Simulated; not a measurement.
# Polarisability and absorbance of two-dimensional GeSe2 (model structure)

Aim: how much light one layer of GeSe2 (model structure) absorbs, and at which energies. The cell was made here by substitution or stacking, whether or not such a phase is known.

Program: an electronic-structure code. Level of theory: DFT, PBE, plane-wave PAW, default files, scalar-relativistic, independent-particle optical response without local fields. Results are calculated unless marked as measured.

Most raw output is cut from this account.

**1. The structure**

The cell holds 3 atoms: 2 Se and 1 Ge. Its edges and angles: a = 3.773 Å, b = 3.773 Å, c = 29.880 Å, α = 90.0°, β = 90.0°, γ = 90.0°. All S replaced by Se in a single layer of GeS2. Vacuum lies along c. The height across the vacuum is the one that the program set for its solve, not the one typed.

**2. Relaxation**

The structure was built or cut out here, so it is relaxed before any spectrum is computed.

This step: DFT, PBE, plane-wave PAW, default files, scalar-relativistic, relaxation.

Contents of input.yaml:

```yaml
crystal:
  lattice:
    - [3.77267815, 0.0, 0.0]
    - [0.0, 3.77267815, 0.0]
    - [0.0, 0.0, 18.80997154]
  atoms:
    - { symbol: Se, position: [0.0, 0.0, 0.58080497] }
    - { symbol: Se, position: [0.5, 0.5, 0.41919503] }
    - { symbol: Ge, position: [0.0, 0.5, 0.5] }
  periodic: [true, true, false]
kpoints:
  mp_grid: { grid: [7, 7, 1] }
scf:
  occupations: { method: fermi_dirac, width: 0.05 }
hamiltonian:
  xc: pbe
  pseudopotentials: { kind: paw }
output:
  forces: true
  stress: true
relax:
  f_tol: 0.02
  max_steps: 50
  cell: {}
```

Launch:

```sh
> dft run input.yaml --threads 4 --pin off --max-ram 8192MiB --backend cpu --events-out ev --progress --plain --runs-dir out
```

The job ended after 4.3 s (4 threads of AMD EPYC 9R45, shared host; peak memory 0.75 GiB; 16 s of CPU time).

With the open boundary the program solves in a cell lengthened to 29.9 Å along the normal; volumes below are of that cell.

Relaxation path:

```tsv
step	energy less that of the first step (eV)	largest force component (eV/Å)	volume (Å³)
1	0.0000	0.0166	425.28
2	-0.0098	0.1029	416.32
3	0.0321	0.7045	404.41
4	-0.0118	0.0122	412.66
5*	-0.0116	0.0122	412.66
```

Relaxation steps marked * repeat the geometry before them on a plane-wave basis chosen anew for their cell, so energy and pressure can jump there. Relaxation step 3 was tried and not accepted.

The run keeps the 8 symmetry operations that it works with, so distortions that break them were not tested.

```tsv
cell as run	before	after	change
a (Å)	3.773	3.716	-1.5 %
b (Å)	3.773	3.716	-1.5 %
```

The atoms that moved most (Å, along periodic axes as changes of fractional coordinates times the final cell, across vacuum about the mean position):

```tsv
atom	dx	dy	dz	length
Se2	0.000	0.000	-0.013	0.013
Se1	0.000	0.000	0.013	0.013
```

The relaxed structure:

```xyz
3
Lattice="3.7163 0.0000 0.0000 0.0000 3.7163 0.0000 0.0000 0.0000 29.8798" Properties=species:S:1:pos:R:3
Se    0.0000    0.0000   10.9380
Se    1.8581    1.8581    7.8720
Ge    0.0000    1.8581    9.4050
```

The relaxation ends with a largest force component of 0.012 eV/Å.

**3. Ground state and bands**

The self-consistent density comes first; it also tells whether there is a gap, which decides the occupations and the need for a Drude term.

This step: DFT, PBE, plane-wave PAW, default files, scalar-relativistic, ground state.

The cell differs from the one that the last finished run ended in (c 29.880 → 18.070 Å).

Contents of input.yaml:

```yaml
crystal:
  lattice:
    - [3.7162513951, 0.0, 0.0]
    - [0.0, 3.7162513951, 0.0]
    - [0.0, 0.0, 18.07]
  atoms:
    - { symbol: Se, position: [0.0, 0.0, 0.5848356425] }
    - { symbol: Se, position: [0.5, 0.5, 0.4151643575] }
    - { symbol: Ge, position: [0.0, 0.5, 0.5] }
kpoints:
  mp_grid: { grid: [7, 7, 1] }
  band_path:
    path: [[0.5, 0.5, 0.0], [0.0, 0.0, 0.0], [0.0, 0.5, 0.0], [0.5, 0.5, 0.0]]
    npoints: 20
scf:
  occupations: { method: fermi_dirac, width: 0.05 }
  n_extra_bands: 7
hamiltonian:
  xc: pbe
  pseudopotentials: { kind: paw }
output:
  forces: true
  stress: true
  populations: true
  write_bands: true
  write_density: true
  write_potential: true
  elf: true
  volumetric_format: npy
```

Run time: 1.9 s. Hardware: 4 threads; peak memory 0.71 GiB; 6.8 s of CPU time.

Numbers from this step:

```
free energy                  : -15233.7577 eV
Fermi energy                 : -0.8759 eV
gap by band count            : 0.5876 eV
electrons                    : 46
symmetry operations          : 8
gap on the path              : 0.5633 eV
least direct gap on the path : 0.8148 eV
```

There is a gap, 0.56 eV on the path, so no carriers' term is needed. The cell is left with forces up to 0.01 eV/Å after its relaxation.

The electronic bands at the labelled points (eV, zero at the Fermi level; v1 is the highest filled band, c1 the lowest empty one):

```tsv
point	v4	v3	v2	v1	c1	c2	c3	c4
M	-3.60	-3.60	-3.05	-2.08	0.77	2.50	2.50	5.76
halfway	-4.07	-3.07	-2.04	-1.39	1.68	3.24	3.35	4.88
Γ	-3.27	-2.54	-0.72	-0.72	0.26	1.13	4.03	4.34
halfway	-3.05	-2.94	-1.79	-0.53	0.60	3.08	3.67	4.28
X	-3.63	-2.80	-2.31	-0.30	0.51	3.40	3.77	3.89
halfway	-4.29	-3.36	-2.42	-1.48	1.17	2.85	3.38	5.33
M	-3.60	-3.60	-3.05	-2.08	0.77	2.50	2.50	5.76
```

ELF in the ca plane at fractional y = 0.500, with atoms of Se and Ge within 0.2 Å of it. It is the smooth field of the valence electrons, not physical close to the nuclei.

Values, 5 rows by 16 columns, each cell a mean:
```
0.00 0.00 0.00 0.00 0.01 0.13 0.35 0.37 0.24 0.14 0.01 0.00 0.00 0.00 0.00 0.00
0.00 0.00 0.00 0.00 0.07 0.57 0.66 0.65 0.27 0.05 0.01 0.00 0.00 0.00 0.00 0.00
0.00 0.00 0.00 0.00 0.11 0.69 0.49 0.55 0.15 0.01 0.00 0.00 0.00 0.00 0.00 0.00
0.00 0.00 0.00 0.00 0.05 0.47 0.66 0.63 0.30 0.08 0.01 0.00 0.00 0.00 0.00 0.00
0.00 0.00 0.00 0.00 0.00 0.06 0.22 0.28 0.19 0.15 0.01 0.00 0.00 0.00 0.00 0.00
```
Atoms in or near the plane, at fractional coordinates: Se at (0.42, 0.50), Ge at (0.50, 0.00).

Electrostatic potential energy in the ca plane at fractional y = 0.500, with atoms of Se and Ge within 0.2 Å of it. With pseudopotentials it is smooth inside the atoms' cores, unlike the true potential.

Ten even steps from '0' (-24 eV) to '9' (4 eV), each cell a mean:
```
99999999999999999986100048999999999999999999
99999999999999998766410268999999999999999999
99999999999999996212566789999999999999999999
99999999999999983242278899999999999999999999
99999999999999982353178999999999999999999999
99999999999999984121377899999999999999999999
99999999999999997434543579999999999999999999
99999999999999999876200058999999999999999999
99999999999999999986000037999999999999999999
```
Atoms in or near the plane, at fractional coordinates: Se at (0.42, 0.50), Ge at (0.50, 0.00).

**4. Spectrum**

The spectrum is a sum over vertical transitions between filled and empty bands at the fixed density, so many empty bands are needed.

This step: DFT, PBE, plane-wave PAW, default files, scalar-relativistic, independent-particle optical response without local fields.

input.yaml, the sections that differ from step 3:

```yaml
kpoints:
  mp_grid: { grid: [7, 7, 1] }
scf:
  occupations: { method: fixed }
output:
  optics:
    e_range: [0, 12]
    de: 0.05
    sigma: 0.1
    nscf_kmesh: { grid: [14, 14, 1] }
    bands: { spectra_wanted_up_to: 12 }
# crystal, hamiltonian: as in step 3
```

Wall time 11 s (4 threads); peak memory 1.3 GiB.

Read-outs, printed or worked out from the files:

* static polarisability along x: 3.497 Å
* onset (0.5 % absorbance, or the direct gap if higher): 0.9902 eV
* strongest absorbance peak: 4.579 eV
* peak absorbance: 20.26 %
* least direct gap on the mesh: 0.8147 eV
* bands summed: 60
* spectra valid up to: 17.11 eV
* program's estimate of the k-sum error in Im epsilon: 0.17 %
* electrons in the f-sum: 15.88

The absorbance of the free sheet, E ∥ x or y has structure finer than the step of the table below, so its rows give means over 0.25 eV, whole bins alone (the curve runs from 0 to 12 eV). Peaks (eV: height): 3.650: 18.7, 4.600: 20.1, 5.550: 10.8, 6.300: 15.0, 7.200: 16.8, 9.100: 10.8, 10.950: 8.04.

The absorbance of the free sheet, E ∥ x or y by photon energy; means over each step:

```tsv
photon energy (eV)	absorbance of the free sheet, E ∥ x or y (%)
0.50	0
0.75	0.0171
1.00	0.593
1.25	1.24
1.50	0.368
1.75	0.152
2.00	0.178
2.25	0.147
2.50	0.337
2.75	1.00
3.00	1.05
3.25	3.58
3.50	13.1
3.75	16.7
4.00	11.7
4.25	12.2
4.50	18.3
4.75	13.2
5.00	6.74
5.25	7.05
5.50	9.76
5.75	7.01
6.00	6.73
6.25	12.9
6.50	10.3
6.75	9.76
7.00	11.9
7.25	16.1
7.50	13.0
7.75	12.4
8.00	13.1
8.25	11.8
8.50	8.14
8.75	8.67
9.00	9.80
9.25	9.48
9.50	7.10
9.75	6.68
10.00	6.58
10.25	5.41
10.50	5.65
10.75	6.70
11.00	7.47
11.25	5.22
11.50	6.19
11.75	5.98
```

The Im polarisability per area, E ∥ x or y has structure finer than the step of the table below, so its rows give means over 0.25 eV, whole bins alone (the curve runs from 0 to 12 eV). Peaks (eV: height): 1.200: 2.07, 3.650: 10.1, 4.550: 8.74, 5.550: 3.42, 6.300: 4.44, 7.200: 4.46.

Table of Im polarisability per area, E ∥ x or y by photon energy; means over each step:

```tsv
photon energy (eV)	Im polarisability per area, E ∥ x or y (Å)
0.50	1.6e-5
0.75	0.0316
1.00	0.897
1.25	1.61
1.50	0.397
1.75	0.137
2.00	0.141
2.25	0.103
2.50	0.211
2.75	0.576
3.00	0.561
3.25	1.82
3.50	6.93
3.75	8.57
4.00	5.25
4.25	5.15
4.50	7.95
4.75	5.18
5.00	2.28
5.25	2.27
5.50	3.10
5.75	2.07
6.00	1.89
6.25	3.76
6.50	2.80
6.75	2.52
7.00	3.06
7.25	4.20
7.50	3.15
7.75	2.89
8.00	2.97
8.25	2.57
8.50	1.64
8.75	1.71
9.00	1.90
9.25	1.79
9.50	1.27
9.75	1.16
10.00	1.11
10.25	0.880
10.50	0.898
10.75	1.05
11.00	1.16
11.25	0.771
11.50	0.904
11.75	0.852
```

Table of Re polarisability per area, E ∥ x or y by photon energy:

```tsv
photon energy (eV)	Re polarisability per area, E ∥ x or y (Å)
0.0	3.50
0.5	3.63
1.0	4.61
1.5	2.77
2.0	3.60
2.5	4.56
3.0	5.68
3.5	8.88
4.0	1.59
4.5	1.60
5.0	-1.22
5.5	0.309
6.0	1.22
6.5	-0.732
7.0	1.00
7.5	-1.12
8.0	-1.20
8.5	-1.58
9.0	-0.981
9.5	-1.48
10.0	-1.28
10.5	-0.844
11.0	-1.14
11.5	-0.940
12.0	-1.01
```

**5. Static response with local fields**

Perturbation theory gives the static response with local fields and the functional's kernel, and it needs no empty bands.

This step: DFT, PBE, plane-wave PAW, default files, scalar-relativistic, static field response by perturbation theory with local fields.

input.yaml, the sections that differ from step 4:

```yaml
crystal:
  lattice:
    - [3.7162513951, 0.0, 0.0]
    - [0.0, 3.7162513951, 0.0]
    - [0.0, 0.0, 18.07]
  atoms:
    - { symbol: Se, position: [0.0, 0.0, 0.5848356425] }
    - { symbol: Se, position: [0.5, 0.5, 0.4151643575] }
    - { symbol: Ge, position: [0.0, 0.5, 0.5] }
  periodic: [true, true, false]
dielectric: {}
# kpoints, scf, hamiltonian: as in step 4
# output: removed
```

The job ended after 25 s (4 threads; peak memory 2 GiB; 93 s of CPU time).

Read-outs, printed or worked out from the files:

* static polarisability along x: 3.129 Å

Polarisability per area with local fields (Å):

```
3.13 0.00 0.00
0.00 3.13 0.00
0.00 0.00 0.40
```

Diagonal elements. Born, by row:

```tsv
atom	Z*xx (e)	Z*yy (e)	Z*zz (e)
Se1	-0.663	-2.728	-0.125
Se2	-2.728	-0.663	-0.125
Ge3	3.391	3.391	0.25
```

The principal values of the polarisability per area with local fields are 0.40, 3.13 and 3.13 Å.

**6. Summary of results**

```
gap on the path                                                   : 0.563 eV
least direct gap on the path                                      : 0.815 eV
static polarisability along x                                     : 3.50 Å
onset (0.5 % absorbance, or the direct gap if higher)             : 0.990 eV
strongest absorbance peak                                         : 4.58 eV
peak absorbance                                                   : 20.3 %
static polarisability along x (static response with local fields) : 3.13 Å
```

**Reading.** At this level (PBE, independent particles) the GeSe2 sheet has a static in-plane polarisability of 3.50 Å (3.13 Å with local fields) and absorbs 0.1 % of green light at normal incidence. The gap is indirect (0.56 eV), so absorption without phonons can begin only at the direct gap of 0.81 eV. In the base run the highest peak of the absorbance is 20.3 % of normally incident light, at 4.58 eV (E ∥ x, up to 12 eV). With local fields and the functional's kernel the static response is 3.13 against 3.50 for independent particles (-11 %). In the base spectrum excitons and phonon-assisted transitions are missing, and so are local fields; PBE gaps are as a rule too small, which pulls the onset down and the polarisability up. In the base run ε includes the program's bounded estimate of what the bands above those summed add. In the base run the cell is 18.1 Å high, and the in-plane polarisability is (ε − 1) times that height over 4π; a run in another cell uses its own height.

[Logs are printed without paths, hosts, clocks, repeated set-up lines and the standing remarks that a program may print on its own settings, such as how far it seeks lower states.]

[Hosts, paths, dates, database ids (printed as entryN), source tags and the programs' standing remarks are cut or masked in the printed files.]
